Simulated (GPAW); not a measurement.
# Angle-resolved view of bilayer GeS, part 2 of 4

Wanted: the bands by layer, the work function or ionisation potential, and valence spectra of bilayer GeS.

GPAW 26.7.0; DFT, PBEsol, PAW datasets of GPAW, plane waves, scalar-relativistic.

So far: The starting structure; The crystal that the slab is cut from.

### Step 3. Relaxation

System of this step: GeS. The cell holds 8 atoms: 4 Ge and 4 S. Its edges and angles: a = 3.646 Å, b = 4.299 Å, c = 22.922 Å, α = 90.0°, β = 90.0°, γ = 90.0°. It derives from GeS. How the cell was made: sheets cut from a layered crystal; 2 sheets. Regions: L1, 2 atoms (1 S and 1 Ge); L2, 2 atoms (1 Ge and 1 S); L3, 2 atoms (1 S and 1 Ge); rest, 2 atoms (1 S and 1 Ge). Vacuum lies along c.

The cut or typed positions aren't at rest, and spectra shift with geometry, so the relaxation comes first.

run.py

```python
import json
import numpy as np
from ase import Atoms
from ase.parallel import paropen
from gpaw import GPAW, PW, FermiDirac, Mixer, MixerDif, setup_paths
from ase.constraints import FixAtoms
from ase.optimize import BFGS

setup_paths.insert(0, '.')
atoms = Atoms(['Ge', 'S', 'S', 'Ge', 'Ge', 'S', 'S', 'Ge'],
              cell=[[3.646, 0.0, 0.0], [0.0, 4.299, 0.0], [0.0, 0.0, 22.92154]],
              scaled_positions=[[0.75, 0.8723, 0.672797], [0.25, 0.5023, 0.659811], [0.75, 0.0023, 0.568817], [0.25, 0.3723, 0.555831], [0.75, 0.6277, 0.444169], [0.25, 0.9977, 0.431183], [0.75, 0.4977, 0.340189], [0.25, 0.1277, 0.327203]],
              pbc=(True, True, True))
params = dict(mode=PW(420),
              xc='PBEsol',
              kpts={'size': (6, 6, 1), 'gamma': True},
              occupations=FermiDirac(0.02),
              nbands=-8,
              maxiter=200,
              txt='gs.txt',
              mixer=Mixer(0.05, 8, 80))
atoms.calc = calc = GPAW(**params)
opt = BFGS(atoms, trajectory='relax.traj', logfile='relax.log')
done = opt.run(fmax=0.03, steps=45)
atoms.get_potential_energy()
ef = calc.get_fermi_level()
nk, ns = len(calc.get_ibz_k_points()), calc.get_number_of_spins()
out = dict(free=atoms.get_potential_energy(force_consistent=True), ef=ef, nel=calc.get_number_of_electrons(), cell=atoms.cell[:], frac=atoms.get_scaled_positions(wrap=False),
           eig=[[calc.get_eigenvalues(k, s) for k in range(nk)] for s in range(ns)], forces=atoms.get_forces(apply_constraint=False), done=bool(done))
out['v'] = calc.get_electrostatic_potential().mean(axis=(0, 1))
with paropen('out.json', 'w') as f:
    json.dump(out, f, default=lambda a: a.tolist())
```

Started as:

```console
> gpaw-setup -f PBEsol Ge > setup.log
> gpaw-setup -f PBEsol S > setup.log
> OMP_NUM_THREADS=1 mpirun -n 4 gpaw python run.py > run.log
```

Numbers of over 12 decimals in the logs are rounded to 6 here.

Log:

```text
__  _  _
 | _ |_)|_||  |
 |__||  | ||/\| - 26.7.0

units:  Angstrom and eV
cores:  4
OpenMP: True

Versions:

Paths:

Git-hashes:

OMP_NUM_THREADS: 1

Environment variables:
  GPAW_CPUPY:          False
  GPAW_DEBUG:          False
  GPAW_MPI_BACKEND:    cgpaw
  GPAW_MPI_OPTIONS:    None
  GPAW_NO_C_EXTENSION: False
  GPAW_NO_GPU_MPI:     False
  GPAW_TRACE:          False
  GPAW_USE_GPUS:       False

Input parameters:
  mode=PW(ecut=420.0),
  kpts=MonkhorstPack(size=(6, 6, 1), gamma=True),
  maxiter=200,
  mixer=Pulay(name='pulay', nmaxold=8, beta=0.05, weight=80, sigma=0.015, g_ss=None),
  nbands=-8,
  occupations=Occupations(name='fermi-dirac', width=0.02, fixmagmom=False),
  xc=XC(name='PBEsol')

Diagonalizing LCAO Hamiltonian
Converting LCAO to pw mode
    .--------.
   /|        |
  / |        |
 *  |        |
 |  |        |
 |  |        |
 |  |        |
 |  |        |
 |  |        |
 |  |        |
 |  |     Ge |
 |  |S       |
 |  |        |
 |  |        |
 |  Ge       |
 |  |   S    |
 |  | S      |
 |  |     Ge |
 |  |        |
 |  |        |
 |  |    S   |
 |  Ge       |
 |  |        |
 |  |        |
 |  |        |
 |  |        |
 |  |        |
 |  |        |
 |  .--------.
 | /        /
 |/        /
 *--------*

Atoms  # Å, Bohr magnetons
|   | symbol |        x |        y |         z |    initial magnetic moments |
|---|--------|----------|----------|-----------|-----------------------------|
| 0 |     Ge | 2.734500 | 3.750018 | 15.421543 | ( 0.0000,  0.0000,  0.0000) |
| 1 |      S | 0.911500 | 2.159388 | 15.123884 | ( 0.0000,  0.0000,  0.0000) |
| 2 |      S | 2.734500 | 0.009888 | 13.038162 | ( 0.0000,  0.0000,  0.0000) |
| 3 |     Ge | 0.911500 | 1.600518 | 12.740502 | ( 0.0000,  0.0000,  0.0000) |
| 4 |     Ge | 2.734500 | 2.698482 | 10.181038 | ( 0.0000,  0.0000,  0.0000) |
| 5 |      S | 0.911500 | 4.289112 |  9.883378 | ( 0.0000,  0.0000,  0.0000) |
| 6 |      S | 2.734500 | 2.139612 |  7.797656 | ( 0.0000,  0.0000,  0.0000) |
| 7 |     Ge | 0.911500 | 0.548982 |  7.499997 | ( 0.0000,  0.0000,  0.0000) |

Unit cell  # Å
| periodic |        x |        y |         z |   lengths |    angles |
|----------|----------|----------|-----------|-----------|-----------|
|      yes | 3.646000 | 0.000000 |  0.000000 |  3.646000 | 90.000000 |
|      yes | 0.000000 | 4.299000 |  0.000000 |  4.299000 | 90.000000 |
|      yes | 0.000000 | 0.000000 | 22.921540 | 22.921540 | 90.000000 |

Number of symmetries: 2
Symmetry operations  # r_c * U_cc + t_c -> r_c
|   | kind |            matrix            |
|---|------|------------------------------|
| 0 |  E   |  1, 0, 0,  0, 1, 0,  0, 0, 1 |
| 1 |  i   | -1, 0, 0,  0,-1, 0,  0, 0,-1 |

BZ-sampling:
  Number of BZ points: 36
  Number of IBZ points: 20

  Monkhorst-Pack size: [6, 6, 1]
  Monkhorst-Pack shift: [0.083333, 0.083333, 0.0]

K-points  # in reciprocal-cell coordinates
|     |                                coordinates |     weight |
|-----|--------------------------------------------|------------|
|   0 | (  0.00000000,   0.00000000,   0.00000000) | 0.02777778 |
|   1 | (  0.00000000,   0.16666667,   0.00000000) | 0.05555556 |
|   2 | (  0.00000000,   0.33333333,   0.00000000) | 0.05555556 |
|   3 | (  0.00000000,   0.50000000,   0.00000000) | 0.02777778 |
|   4 | (  0.16666667,  -0.33333333,   0.00000000) | 0.05555556 |
|   5 | (  0.16666667,  -0.16666667,   0.00000000) | 0.05555556 |
|   6 | (  0.16666667,   0.00000000,   0.00000000) | 0.05555556 |
|   7 | (  0.16666667,   0.16666667,   0.00000000) | 0.05555556 |
|   8 | (  0.16666667,   0.33333333,   0.00000000) | 0.05555556 |
|   9 | (  0.16666667,   0.50000000,   0.00000000) | 0.05555556 |
| ... |                                            |            |
|  19 | (  0.50000000,   0.50000000,   0.00000000) | 0.02777778 |

Plane wave coefficients: 7108
Cutoff: 420.0 eV

Spin-components: 1 (collinear spins)
Bands:           28
Projectors:      40
Spin-degeneracy: 2
Datatype:        complex128

  Storage: CPU
  Wave functions: 62_997_760 bytes (15_749_440 per core)
  Projectors: 60_747_840 bytes (15_186_960 per core)

Parallelization:
  kpt:    4
  domain: 1
  band:   1

Density:
  Valence electrons: 40.0
  Components: 1
  Grid points: [ 18  21 112]
  Charge: 0.0  # |e|

Potential:
  Grid points: [ 18  21 112]

species:
  Ge:
    name:    Germanium
    Z:       32.0
    valence: 4
    core:    28
    charge:  0.0  # [|e|]
    compensation charges:
      type: gauss
      rc: 0.32  # [Å]
      lmax: 2
    cutoffs:
      filter: 1.77  # [Å]
      core: 3.42  # [Å]
    projectors
    | kind |    occ | energy [eV] | rcut [Å] |
    |------|--------|-------------|----------|
    |   4s |  2.000 |     -11.738 |    1.005 |
    |   4p |  2.000 |      -3.898 |    1.005 |
    |    s |        |      15.473 |    1.005 |
    |    p |        |      23.314 |    1.005 |
    |    d |        |       0.000 |    1.005 |

    Using partial waves for Ge as LCAO basis

  S:
    name:    Sulfur
    Z:       16.0
    valence: 6
    core:    10
    charge:  0.0  # [|e|]
    compensation charges:
      type: gauss
      rc: 0.24  # [Å]
      lmax: 2
    cutoffs:
      filter: 1.77  # [Å]
      core: 1.66  # [Å]
    projectors
    | kind |    occ | energy [eV] | rcut [Å] |
    |------|--------|-------------|----------|
    |   3s |  2.000 |     -17.192 |    0.974 |
    |   3p |  4.000 |      -6.978 |    0.979 |
    |    s |        |      10.020 |    0.974 |
    |    p |        |      20.234 |    0.979 |
    |    d |        |       0.000 |    0.900 |

    Using partial waves for S as LCAO basis

Reference energy: -271583.837072  # eV

eigensolver:
  PPCG
  Converge bands: occupied
  niter=2

density mixing:
  Pulay-Mixer
  Linear mixing parameters: 0.05
  Old densities: 8
  Fourier metric: weight=80, sigma=0.015

occupation numbers:
  Fermi-Dirac:
    width: 0.0200  # eV

poisson solver:
  ecut: 3360.0  # eV

xc functional:
  name: PBEsol with 2 nearest neighbor stencil

Initialization done in: 2.548 s

convergence criteria:
- Maximum [total energy] change in last 3 cyles: 0.0005 eV / valence electron
- Maximum integral of absolute [dens]ity change: 0.0001 electrons / valence electron
- Maximum integral of absolute [eigenst]ate change: 4e-08 eV^2 / valence electron
maximum number of iterations: 200

SCF iterations
|iter     |     time |      energy | eigst |  dens |
|---------|----------|-------------|-------|-------|
|iter:   1|       0s |  -39.874816 | -0.25 |       |
|iter:   2|       1s |  -39.750114 | -1.78 | -1.01 |
|iter:   3|       3s |  -39.230326 | -1.84 | -1.05 |
[...]
Force computation time: 0.393  # s
    .--------.
   /|        |
  / |        |
 *  |        |
[...]
|  |     Ge |
 |  |S       |
[...]
|  Ge       |
 |  |   S    |
 |  | S      |
 |  |     Ge |
[...]
|  |    S   |
 |  Ge       |
[...]
|  .--------.
 | /        /
 |/        /
 *--------*

Atoms  # Å, Bohr magnetons
|   | symbol |        x |        y |         z |    initial magnetic moments |
|---|--------|----------|----------|-----------|-----------------------------|
| 0 |     Ge | 2.734500 | 3.787818 | 15.292281 | ( 0.0000,  0.0000,  0.0000) |
| 1 |      S | 0.911500 | 2.156987 | 15.060282 | ( 0.0000,  0.0000,  0.0000) |
| 2 |      S | 2.734500 | 0.002092 | 12.942449 | ( 0.0000,  0.0000,  0.0000) |
| 3 |     Ge | 0.911500 | 1.622572 | 12.685098 | ( 0.0000,  0.0000,  0.0000) |
| 4 |     Ge | 2.734500 | 2.676428 | 10.236442 | ( 0.0000,  0.0000,  0.0000) |
| 5 |      S | 0.911500 | 4.296908 |  9.979091 | ( 0.0000,  0.0000,  0.0000) |
| 6 |      S | 2.734500 | 2.142013 |  7.861258 | ( 0.0000,  0.0000,  0.0000) |
| 7 |     Ge | 0.911500 | 0.511182 |  7.629259 | ( 0.0000,  0.0000,  0.0000) |

Unit cell  # Å
| periodic |        x |        y |         z |   lengths |    angles |
|----------|----------|----------|-----------|-----------|-----------|
|      yes | 3.646000 | 0.000000 |  0.000000 |  3.646000 | 90.000000 |
|      yes | 0.000000 | 4.299000 |  0.000000 |  4.299000 | 90.000000 |
|      yes | 0.000000 | 0.000000 | 22.921540 | 22.921540 | 90.000000 |

Initialization done in: 0.539 s

convergence criteria:
- Maximum [total energy] change in last 3 cyles: 0.0005 eV / valence electron
- Maximum integral of absolute [dens]ity change: 0.0001 electrons / valence electron
- Maximum integral of absolute [eigenst]ate change: 4e-08 eV^2 / valence electron
maximum number of iterations: 200

SCF iterations
|iter     |     time |      energy | eigst |  dens |
|---------|----------|-------------|-------|-------|
|iter:   1|     229s |  -39.207782c| -3.84 |       |
|iter:   2|     230s |  -39.207296c| -5.21 | -2.78 |
|iter:   3|     232s |  -39.206961c| -4.75 | -2.95 |
|iter:   4|     233s |  -39.206956c| -5.91 | -3.33 |
|iter:   5|     235s |  -39.206928c| -5.92 | -3.43 |
|iter:   6|     237s |  -39.206926c| -6.92 | -3.73 |
|iter:   7|     239s |  -39.206925c| -7.17 | -4.03c|
|iter:   8|     242s |  -39.206925c| -7.69c| -4.25c|

Converged in 8 steps
SCF loop duration: 14.685 s (1.836 s/step)
Energy contributions relative to reference atoms: (reference = -271583.837072)

Energy contributions:
  Kinetic:          48.359197
  Coulomb:         -49.285041
  Zero:              0.159252
  External:          0.000000
  Xc:              -38.440333
  Entropy:          -0.000000
  Spinorbit:         0.000000
  ----------------------------
  Free energy:     -39.206925
  Extrapolated:    -39.206925

dipole moment: (0.000189, 0.000223, 0.001188)  # |e|*Ang

Fermi level: 0.529
Eigenvalues  # (at kpt = [0.000, 0.000, 0.000])
| band index |      eig [eV] | occ [0-2] |
|------------|---------------|-----------|
[...]
|        ... |               |           |
[...]
Gap: 1.370 eV
Transition (v -> c):
  (s=0, k=0, n=19, [0.00, 0.00, 0.00]) -> (s=0, k=12, n=20, [0.33, 0.00, 0.00])
Direct/indirect transitions are different
Direct gap: 1.516 eV
Transition at: (s=0, k=0, n=19, [0.00, 0.00, 0.00])

Forces  # eV/Ang
|        x |        y |        z |
|----------|----------|----------|
[...]
Force computation time: 0.409  # s
    .--------.
   /|        |
  / |        |
 *  |        |
[...]
|  |     Ge |
 |  |S       |
[...]
|  Ge       |
 |  |   S    |
 |  | S      |
 |  |     Ge |
 |  |        |
 |  |        |
 |  |    S   |
 |  Ge       |
 |  |        |
 |  |        |
 |  |        |
 |  |        |
 |  |        |
 |  |        |
 |  .--------.
 | /        /
 |/        /
 *--------*

Atoms  # Å, Bohr magnetons
|   | symbol |        x |        y |         z |    initial magnetic moments |
|---|--------|----------|----------|-----------|-----------------------------|
| 0 |     Ge | 2.734500 | 3.787391 | 15.292359 | ( 0.0000,  0.0000,  0.0000) |
| 1 |      S | 0.911500 | 2.157475 | 15.060443 | ( 0.0000,  0.0000,  0.0000) |
| 2 |      S | 2.734500 | 0.001986 | 12.943540 | ( 0.0000,  0.0000,  0.0000) |
| 3 |     Ge | 0.911500 | 1.622680 | 12.684977 | ( 0.0000,  0.0000,  0.0000) |
| 4 |     Ge | 2.734500 | 2.676320 | 10.236563 | ( 0.0000,  0.0000,  0.0000) |
| 5 |      S | 0.911500 | 4.297014 |  9.978000 | ( 0.0000,  0.0000,  0.0000) |
| 6 |      S | 2.734500 | 2.141525 |  7.861097 | ( 0.0000,  0.0000,  0.0000) |
| 7 |     Ge | 0.911500 | 0.511609 |  7.629181 | ( 0.0000,  0.0000,  0.0000) |

Unit cell  # Å
| periodic |        x |        y |         z |   lengths |    angles |
|----------|----------|----------|-----------|-----------|-----------|
|      yes | 3.646000 | 0.000000 |  0.000000 |  3.646000 | 90.000000 |
|      yes | 0.000000 | 4.299000 |  0.000000 |  4.299000 | 90.000000 |
|      yes | 0.000000 | 0.000000 | 22.921540 | 22.921540 | 90.000000 |

Initialization done in: 0.653 s

convergence criteria:
- Maximum [total energy] change in last 3 cyles: 0.0005 eV / valence electron
- Maximum integral of absolute [dens]ity change: 0.0001 electrons / valence electron
- Maximum integral of absolute [eigenst]ate change: 4e-08 eV^2 / valence electron
maximum number of iterations: 200

SCF iterations
|iter     |     time |      energy | eigst |  dens |
|---------|----------|-------------|-------|-------|
|iter:   1|     245s |  -39.207034c| -5.51 |       |
|iter:   2|     247s |  -39.207026c| -7.02 | -3.60 |
|iter:   3|     249s |  -39.207015c| -6.55 | -3.68 |
|iter:   4|     250s |  -39.207011c| -6.79 | -3.87 |
|iter:   5|     252s |  -39.207010c| -7.40c| -4.23c|

Converged in 5 steps
SCF loop duration: 8.946 s (1.789 s/step)
Energy contributions relative to reference atoms: (reference = -271583.837072)

Energy contributions:
  Kinetic:          48.423240
  Coulomb:         -49.336296
  Zero:              0.159295
  External:          0.000000
  Xc:              -38.453248
  Entropy:          -0.000000
  Spinorbit:         0.000000
  ----------------------------
  Free energy:     -39.207010
  Extrapolated:    -39.207010

dipole moment: (-0.000610, -0.000719, -0.003836)  # |e|*Ang

Fermi level: 0.529
Eigenvalues  # (at kpt = [0.000, 0.000, 0.000])
| band index |      eig [eV] | occ [0-2] |
|------------|---------------|-----------|
[...]
|        ... |               |           |
[...]
|         20 |         1.380 |     0.000 |
|         21 |         2.409 |     0.000 |
|         22 |         2.599 |     0.000 |
|         23 |         2.736 |     0.000 |
|         24 |         3.292 |     0.000 |
|         25 |         3.471 |     0.000 |
|         26 |         3.968 |     0.000 |
|         27 |         4.485 |     0.000 |

Gap: 1.368 eV
Transition (v -> c):
  (s=0, k=0, n=19, [0.00, 0.00, 0.00]) -> (s=0, k=12, n=20, [0.33, 0.00, 0.00])
Direct/indirect transitions are different
Direct gap: 1.515 eV
Transition at: (s=0, k=0, n=19, [0.00, 0.00, 0.00])

Forces  # eV/Ang
|        x |        y |        z |
|----------|----------|----------|
|  0.00000 | -0.01564 | -0.01797 |  # Ge   0
|  0.00000 |  0.02486 |  0.00305 |  # S    1
| -0.00000 | -0.00592 |  0.01554 |  # S    2
|  0.00000 |  0.00872 |  0.00158 |  # Ge   3
| -0.00000 | -0.00872 | -0.00158 |  # Ge   4
|  0.00000 |  0.00592 | -0.01554 |  # S    5
| -0.00000 | -0.02486 | -0.00305 |  # S    6
| -0.00000 |  0.01564 |  0.01797 |  # Ge   7

Force computation time: 0.303  # s

timing:  # [seconds]
  Total:  256.942  # ━━━━━━━━━━━━━━━━━━━━━━━━━━━━━━━━━━━━━━━━━━━━━━━━━━━━━━━━
  Init:     2.134  # ╸
  SCF:    239.173  # ━━━━━━━━━━━━━━━━━━━━━━━━━━━━━━━━━━━━━━━━━━━━━━━━━━━━
  Forces:   6.147  # ━╸
  Move:     8.252  # ━━

Max RSS: 263.309  # MiB
```

Elapsed: 4.3 min, on 4 MPI ranks of Intel Xeon Platinum 8488C (Sapphire Rapids), shared host; 17 min of CPU time.

Relaxation path:

| step | energy less that of the first step (eV) | largest force (eV/Å) |
| --- | --- | --- |
| 1 | 0.0000 | 0.2988 |
| 2 | -0.0038 | 0.2657 |
| 3 | -0.0153 | 0.1420 |
| 4 | -0.0163 | 0.1557 |
| 5 | -0.0205 | 0.1644 |
| 6 | -0.0230 | 0.1212 |
| 7 | -0.0252 | 0.1247 |
| 8 | -0.0272 | 0.1221 |
| 9 | -0.0297 | 0.1148 |
| 10 | -0.0308 | 0.0828 |
| 11 | -0.0315 | 0.0562 |
| 12 | -0.0317 | 0.0614 |
| 13 | -0.0323 | 0.0751 |
| 14 | -0.0333 | 0.0802 |
| 15 | -0.0350 | 0.0781 |
| 16 | -0.0368 | 0.0690 |
| 17 | -0.0372 | 0.0527 |
| 18 | -0.0374 | 0.0302 |
| 19 | -0.0375 | 0.0250 |

The atoms that moved most (Å):

| atom | dx | dy | dz | length |
| --- | --- | --- | --- | --- |
| Ge1 | 0.000 | 0.037 | -0.129 | 0.134 |
| Ge8 | 0.000 | -0.037 | 0.129 | 0.134 |
| S3 | 0.000 | -0.008 | -0.095 | 0.095 |
| S6 | 0.000 | 0.008 | 0.095 | 0.095 |
| S7 | 0.000 | 0.002 | 0.063 | 0.063 |
| S2 | 0.000 | -0.002 | -0.063 | 0.063 |
| Ge5 | 0.000 | -0.022 | 0.056 | 0.060 |
| Ge4 | 0.000 | 0.022 | -0.056 | 0.060 |

Final coordinates:

```xyz
8
Lattice="3.6460 0.0000 0.0000 0.0000 4.2990 0.0000 0.0000 0.0000 22.9215" Properties=species:S:1:pos:R:3
Ge    2.7345    3.7874   15.2924
S     0.9115    2.1575   15.0604
S     2.7345    0.0020   12.9435
Ge    0.9115    1.6227   12.6850
Ge    2.7345    2.6763   10.2366
S     0.9115    4.2970    9.9780
S     2.7345    2.1415    7.8611
Ge    0.9115    0.5116    7.6292
```

A gap read on the k-mesh alone can miss the band edges.

This step gave:

- free energy: -39.21 eV
- Fermi energy: 0.5289 eV
- gap on the k-mesh: 1.368 eV
- ionisation potential, upper face: 4.965 eV
- upper vacuum level less the lowest empty level (Kohn–Sham affinity): 3.597 eV
- ionisation potential, lower face: 4.965 eV

The relaxation ends 4.7 meV an atom lower, with a reported largest force of 0.025 eV/Å.

(Continued in part 3 of 4.)

[Logs are printed without paths, hosts, clocks, repeated set-up lines and the standing remarks that a program may print on its own settings, such as how far it seeks lower states.]

[Hosts, paths, dates, database ids (printed as entryN), source tags and the programs' standing remarks are cut or masked in the printed files.]

[Maps of the electrostatic potential energy from the unnamed code leave out the sawtooth potential of an applied field or a dipole correction, so their vacuum need not be flat; work functions include it.]
